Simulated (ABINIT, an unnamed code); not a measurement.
# Excitons of ZnSe (Stilleite): kernels and approximations, part 2 of 2

Wanted: excitons and ε₂ of ZnSe (Stilleite), with cost.

ABINIT 10.8.3 and the unnamed code; PBE and many-body steps on it, plane waves. Known limits of the many-body steps: not at the basis limit; no spin-orbit coupling; coarse k mesh; bindings not settled in the k mesh.

So far. Step 8 (Dielectric constant by perturbation theory): The field response gives a mean ε∞ of 7.27, which the model screening below takes as its input. Step 10 (Empty states on the mesh, 6×6×6 mesh, 36 bands): On this mesh the gap is 1.548 eV.

**11. Denser, shifted k mesh (6×6×6)**

This step: Bethe-Salpeter equation on PBE with a scissors shift, plane waves, norm-conserving pseudopotentials.

run.abi reads:

```
acell 3*1.0 Angstrom
rprim 
  -0.000000000000 2.833800000000 2.833800000000
  2.833800000000 -0.000000000000 2.833800000000
  2.833800000000 2.833800000000 0.000000000000
ntypat 2
znucl 30 34
natom 2
typat 1 2
xred 
  0.000000000000 0.000000000000 0.000000000000
  0.250000000000 0.250000000000 0.250000000000
pp_dirpath "pseudos"
pseudos "Zn.upf, Se.upf"
ecut 48
ngkpt 6 6 6
nshiftk 1
shiftk 0.11 0.21 0.31
kptopt 3
chksymbreak 0
istwfk *1
occopt 1
irdwfk 1
optdriver 99
bs_calctype 1
mbpt_sciss 0.736 eV
bs_loband 20
nband 26
bs_exchange_term 1
bs_coulomb_term 21
bs_coupling 0
bs_algorithm 2
bs_freq_mesh 0 8 0.05 eV
zcut 0.15 eV
ecuteps 3
ecutwfn 24
inclvkb 2
mdf_epsinf 7.27
irdden 1
bs_haydock_niter 300
bs_haydock_tol -0.02 0
indata_prefix "in"
outdata_prefix "out"
tmpdata_prefix "tmp"
```

Started as:

```
> OMP_NUM_THREADS=1 mpirun -n 4 abinit run.abi > log
```

Numbers from this step:

| Property | Result |
| --- | --- |
| direct gap of the transition levels | 2.283 eV |
| transitions in the window | 2592 |
| Coulomb term of one mesh cell | 0.2627 eV |

The ε₂ has structure finer than the step of the table below, so its rows give means over 0.25 eV, whole bins alone (the curve runs from 0 to 7.95 eV). Peaks (eV: height): BSE 2.050: 4.06, 3.900: 12.2, 5.600: 13.0, 7.450: 6.85; no electron-hole interaction 2.300: 3.19, 4.250: 9.11, 6.100: 15.7; Kohn-Sham, no shift 1.550: 3.14, 3.500: 9.08, 5.400: 15.7.

Mean over the three Cartesian directions of q; broadening 0.15 eV; transition window only. Limits: finite bands, cutoff and mesh; no spin-orbit coupling; exciton not shown settled in the k mesh. ε₂ against photon energy; means over each step:

```
photon energy (eV)     BSE  no electron-hole interaction  Kohn-Sham, no shift
              0.25  0.0317                        0.0199               0.0429
              0.50  0.0666                        0.0412               0.0939
              0.75   0.109                        0.0657                0.169
              1.00   0.167                        0.0965                0.315
              1.25   0.263                         0.139                0.785
              1.50   0.466                         0.209                 2.48
              1.75    1.18                         0.358                 1.96
              2.00    3.37                         0.866                0.980
              2.25    2.41                          2.57                 1.13
              2.50    1.33                          1.90                 2.54
              2.75    1.84                         0.977                 3.40
              3.00    4.28                          1.19                 4.61
              3.25    5.55                          2.64                 5.82
              3.50    7.54                          3.45                 8.49
              3.75    9.59                          4.70                 6.32
              4.00    10.8                          5.96                 4.51
              4.25    6.47                          8.53                 5.81
              4.50    5.64                          6.15                 7.59
              4.75    8.39                          4.51                 8.77
              5.00    9.46                          5.96                 11.1
              5.25    10.5                          7.67                 14.2
              5.50    12.4                          8.87                 13.3
              5.75    12.1                          11.3                 8.85
              6.00    8.26                          14.4                 7.32
              6.25    5.75                          13.0                 7.22
              6.50    5.15                          8.73                 7.18
              6.75    5.09                          7.29                 8.12
              7.00    5.16                          7.23                 8.62
              7.25    6.01                          7.20                 7.84
              7.50    6.71                          8.18                 6.40
              7.75    6.22                          8.61                 5.76
```

**12. Empty states on the mesh, 8×8×8 mesh, 36 bands**

This step: DFT, PBE, plane waves, norm-conserving pseudopotentials.

run.abi reads:

```
acell 3*1.0 Angstrom
rprim 
  -0.000000000000 2.833800000000 2.833800000000
  2.833800000000 -0.000000000000 2.833800000000
  2.833800000000 2.833800000000 0.000000000000
ntypat 2
znucl 30 34
natom 2
typat 1 2
xred 
  0.000000000000 0.000000000000 0.000000000000
  0.250000000000 0.250000000000 0.250000000000
pp_dirpath "pseudos"
pseudos "Zn.upf, Se.upf"
ecut 48
ngkpt 8 8 8
nshiftk 1
shiftk 0.11 0.21 0.31
kptopt 3
chksymbreak 0
iscf -2
irdden 1
istwfk *1
nband 36
nbdbuf 4
tolwfr 1e-09
nstep 60
prtvol 0
indata_prefix "in"
outdata_prefix "out"
tmpdata_prefix "tmp"
```

This step gave:

```yaml
gap: 1.444 eV
k_of_the_valence_top: 0.0138, 0.0263, 0.0388
k_of_the_conduction_bottom: 0.0138, 0.0263, 0.0388
least_direct_gap: 1.444 eV
k_points_computed: 512
lowest_point_of_the_top_converged_band_above_the_valence_top: 13.28 eV
```

On this mesh the gap is 1.444 eV.

**13. Denser, shifted k mesh (8×8×8)**

This step: Bethe-Salpeter equation on PBE with a scissors shift, plane waves, norm-conserving pseudopotentials.

run.abi, as its differences from that of step 12:

```diff
@@ -20,10 +20,23 @@
 chksymbreak 0
-iscf -2
+istwfk *1
+occopt 1
+irdwfk 1
+optdriver 99
+bs_calctype 1
+mbpt_sciss 0.736 eV
+bs_loband 20
+nband 26
+bs_exchange_term 1
+bs_coulomb_term 21
+bs_coupling 0
+bs_algorithm 2
+bs_freq_mesh 0 8 0.05 eV
+zcut 0.15 eV
+ecuteps 3
+ecutwfn 24
+inclvkb 2
+mdf_epsinf 7.27
 irdden 1
-istwfk *1
-nband 36
-nbdbuf 4
-tolwfr 1e-09
-nstep 60
-prtvol 0
+bs_haydock_niter 300
+bs_haydock_tol -0.02 0
 indata_prefix "in"
```

Numbers from this step:

```yaml
direct_gap_of_the_transition_levels: 2.180 eV
transitions_in_the_window: 6144
coulomb_term_of_one_mesh_cell: 0.1971 eV
```

The ε₂ has structure finer than the step of the table below, so its rows give means over 0.25 eV, whole bins alone (the curve runs from 0 to 7.95 eV). Peaks (eV: height): BSE 3.900: 11.3, 4.600: 9.30, 5.700: 16.5, 7.450: 7.05; no electron-hole interaction 6.100: 17.7; Kohn-Sham, no shift 5.350: 17.7.

Mean over the three Cartesian directions of q; broadening 0.15 eV; transition window only. Limits: finite bands, cutoff and mesh; no spin-orbit coupling; exciton not shown settled in the k mesh. Table of ε₂ by photon energy; means over each step:

```
photon energy (eV)     BSE  no electron-hole interaction  Kohn-Sham, no shift
              0.25  0.0278                        0.0180               0.0379
              0.50  0.0581                        0.0373               0.0831
              0.75  0.0944                        0.0592                0.150
              1.00   0.143                        0.0865                0.290
              1.25   0.219                         0.125                0.823
              1.50   0.379                         0.188                 1.65
              1.75   0.945                         0.332                0.941
              2.00    2.24                         0.907                 1.14
              2.25    1.46                          1.66                 2.04
              2.50    1.59                         0.936                 2.55
              2.75    3.11                          1.21                 2.75
              3.00    3.93                          2.08                 3.22
              3.25    4.30                          2.60                 5.62
              3.50    5.31                          2.74                 6.95
              3.75    9.48                          3.33                 5.55
              4.00    9.99                          5.77                 6.49
              4.25    7.31                          6.90                 7.53
              4.50    8.56                          5.54                 7.33
              4.75    8.85                          6.60                 6.65
              5.00    7.69                          7.55                 7.97
              5.25    7.29                          7.30                 14.8
              5.50    10.7                          6.64                 14.0
              5.75    15.1                          8.21                 9.88
              6.00    9.06                          15.1                 9.16
              6.25    6.63                          13.7                 8.17
              6.50    6.12                          9.81                 7.34
              6.75    5.33                          9.13                 8.01
              7.00    4.92                          8.09                 8.40
              7.25    5.87                          7.35                 7.08
              7.50    6.74                          8.08                 5.99
              7.75    5.66                          8.35                 5.66
```

**14. First band above the last**

run.abi, as its differences from that of step 13:

```diff
@@ -15,6 +15,6 @@
 ecut 48
-ngkpt 8 8 8
+ngkpt 4 4 4
 nshiftk 1
-shiftk 0.11 0.21 0.31
-kptopt 3
+shiftk 0 0 0
+kptopt 1
 chksymbreak 0
@@ -26,17 +26,14 @@
 mbpt_sciss 0.736 eV
-bs_loband 20
-nband 26
+bs_loband 25
+nband 24
 bs_exchange_term 1
-bs_coulomb_term 21
+bs_coulomb_term 11
 bs_coupling 0
-bs_algorithm 2
-bs_freq_mesh 0 8 0.05 eV
+bs_algorithm 1
+bs_freq_mesh 0 5 0.05 eV
 zcut 0.15 eV
-ecuteps 3
+ecuteps 3.6
 ecutwfn 24
 inclvkb 2
-mdf_epsinf 7.27
-irdden 1
-bs_haydock_niter 300
-bs_haydock_tol -0.02 0
+irdscr 1
 indata_prefix "in"
```

The run stopped with an error.

The program's words: Wrong number of transitions: my_hsize= 0

The fault put into this input: a window without a filled band.

**15. The runs together**

```
                           run   mesh  transitions  broadening (eV)  direct gap (eV)  lowest state (eV)  binding (eV)  mesh cell's term (eV)  tallest peak (eV)  height
                      excitons  4×4×4          768             0.15            2.024              1.816         0.208                  0.213               3.65    37.0
    triplet (no exchange term)  4×4×4          384             0.15            2.024              1.799         0.225                  0.213                  -       -
           beyond Tamm-Dancoff  4×4×4          384             0.15            2.024              1.820         0.204                  0.213               3.65    35.4
               model screening  4×4×4          768             0.15            2.024                  -             -                  0.394               3.50    34.4
denser, shifted k mesh (6×6×6)  6×6×6         2592             0.15            2.283                  -             -                  0.263               5.60    13.0
denser, shifted k mesh (8×8×8)  8×8×8         6144             0.15            2.180                  -             -                  0.197               5.70    16.5
```

**16. What came out**

```
excitons                       : lowest state 1.816 eV (not settled in the k mesh)
triplet (no exchange term)     : lowest state 1.799 eV (not settled in the k mesh)
beyond Tamm-Dancoff            : lowest state 1.820 eV (not settled in the k mesh)
model screening                : tallest peak 3.5 eV
denser, shifted k mesh (6×6×6) : tallest peak 5.6 eV
denser, shifted k mesh (8×8×8) : tallest peak 5.7 eV
```

On the 4×4×4 mesh the lowest exciton lies at 1.816 eV, 0.208 eV below the direct gap; one cell of the mesh carries a screened Coulomb term of 0.21 eV, so this binding is not shown settled. Triplet (no exchange term), against «excitons (4×4×4)»: the lowest state moves by −0.017 eV (keys changed: nband, bs_exchange_term and bs_freq_mesh). Triplets are dark. Beyond Tamm-Dancoff, against «excitons (4×4×4)»: the lowest state stays within 0.01 eV (keys changed: nband, bs_coupling and bs_freq_mesh). Model screening, against «excitons (4×4×4)»: the tallest peak goes from 3.65 eV to 3.50 eV (keys changed: bs_coulomb_term, bs_algorithm, irdscr, mdf_epsinf, irdden, bs_haydock_niter and bs_haydock_tol). Denser, shifted k mesh (6×6×6), against «model screening (4×4×4)»: the tallest peak goes from 3.50 eV to 5.60 eV (keys changed: ngkpt, shiftk, kptopt and ecuteps). Denser, shifted k mesh (8×8×8), against «denser, shifted k mesh (6×6×6)»: the tallest peak goes from 5.60 eV to 5.70 eV (keys changed: ngkpt). For «beyond Tamm-Dancoff» the program prints the energy to 0.01 eV alone, so further digits and smaller shifts mean nothing. A rigid shift treats all transitions alike. In the G0W0 table the openings from the upper filled bands to the empty bands at the same k run from +0.73 to +0.92 eV (median +0.92), where the shift is +0.74 eV, so peaks stand off by such differences. Lines within a few meV of each other can be one level split by numerical noise, or distinct levels. Screening is static and electronic alone, and only transitions inside the band window count. The 4×4×4 mesh is coarse for this cell, which bears on the long-range parts of exchange and screening. The many-body steps are scalar-relativistic: spin-orbit coupling is not in them.

[Paths, hosts, dates, memory and timing lines, banners, echoed tables and standing remarks are left out of the program output.]

[Logs are printed without paths, hosts, clocks, repeated set-up lines and the standing remarks that a program may print on its own settings, such as how far it seeks lower states.]

[Runs of the session that timed out or met a known fault of the program may be left out.]

[Hosts, paths, dates, database ids (printed as entryN), source tags and the programs' standing remarks are cut or masked in the printed files.]

[G0W0 gaps are taken among the corrected bands and points alone; a level outside them can change the order at an edge.]

[Where the unnamed code stands beside ABINIT at settings called matched, ABINIT's density can come from a denser mesh and the files from another edition; pairs whose starting gaps differed by over 0.03 eV were left out, so agreement reads better than it is.]
